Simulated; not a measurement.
## CdS (Hawleyite): B_T against temperature, fitted and tested on a withheld row

System: CdS (Hawleyite), 1 Cd and 1 S in the cell, space group F-43m. Cell as run: a = 4.248, b = 4.248, c = 4.248 Å, angles 60.0, 60.0, 60.0°, 2 atoms. From the study “How CdS (Hawleyite, F-43m) expands on warming”.

Method: DFT RPBE, scalar-relativistic, plane waves, PAW. Settings shared by all rows: cutoff 487.2 eV, 8×8×8 k-mesh, fixed occupations, 4×4×4 q-mesh. The program's warnings: phonon interpolation lacks quadrupole term and thermal expansion settings.

Quasi-harmonic; a, b, c are the run's own cell vectors.

Results; the value marked ? is withheld:

| temperature (K) | B_T (GPa) |
| --- | --- |
| 0 | 46.18 |
| 50 | 46.04 |
| 100 | 45.62 |
| 150 | 45.09 |
| 200 | 44.51 |
| 250 | 43.92 |
| 298.15 | 43.35 |
| 300 | 43.33 |
| 350 | 42.73 |
| 400 | 42.12 |
| 450 | 41.52 |
| 500 | 40.91 |
| 550 | 40.30 |
| 600 | 39.69 |
| 650 | 39.07 |
| 700 | 38.46 |
| 750 | 37.84 |
| 800 | ? |

Fit the rows given and predict the B_T at temperature = 800 K.

**Law.** Once most modes are excited, both the growth of the volume and the vibrations' own part of the curvature go almost in proportion to T, so B_T is close to a straight line. Only rows from 300 K up are used. In symbols, B_T = c0 + c1 τ, τ = T/100 K, with B_T in GPa.

**Fit.** Least squares on 10 rows: the means are 5.25 for τ and 40.597 for the value; the sums about the means are Sxx = 20.625 and Sxy = -25.1625. So c1 = Sxy/Sxx = -1.22 and c0 = 40.597 − c1 × 5.25 = 47.002.

| temperature (K) | τ | computed | fit | computed − fit |
| --- | --- | --- | --- | --- |
| 300 | 3 | 43.33 | 43.342 | -0.012 |
| 350 | 3.5 | 42.73 | 42.732 | -0.002 |
| 400 | 4 | 42.12 | 42.122 | -0.002 |
| 450 | 4.5 | 41.52 | 41.512 | 0.008 |
| 500 | 5 | 40.91 | 40.902 | 0.008 |
| 550 | 5.5 | 40.30 | 40.292 | 0.008 |
| 600 | 6 | 39.69 | 39.682 | 0.008 |
| 650 | 6.5 | 39.07 | 39.072 | -0.002 |
| 700 | 7 | 38.46 | 38.462 | -0.002 |
| 750 | 7.5 | 37.84 | 37.852 | -0.012 |

The modulus falls by 1.22 GPa for each 100 K, 2.8 % of its value at 300 K.

**Prediction.** At temperature = 800 K, τ = 8, so the law predicts 37.242 GPa. The computed value is 37.23 GPa, 0.012 below the prediction (under 0.1 % of it). The row lies beyond the fitted rows, so this is an extrapolation. The miss is 1.6 times the rms residual of the fit, 0.007.

The run (DFPT phonons and thermal expansion, RPBE, CdS, 2 atoms, k-mesh 8×8×8, cutoff 487.2 eV, q-mesh 4×4×4) took 9.6 min on 4 threads of Intel Xeon Platinum 8375C at 2.90GHz (Ice Lake), shared host.

[Hosts, paths, dates, database ids (printed as entryN), source tags and the programs' standing remarks are cut or masked in the printed files.]

[A step with changed settings may run another functional than the one named; its input shows which.]

[Pressures of single members of a volume series are the stress at the run's cutoff; with an incomplete basis they can lie off −dE/dV of the same runs, and they are not shown converged.]
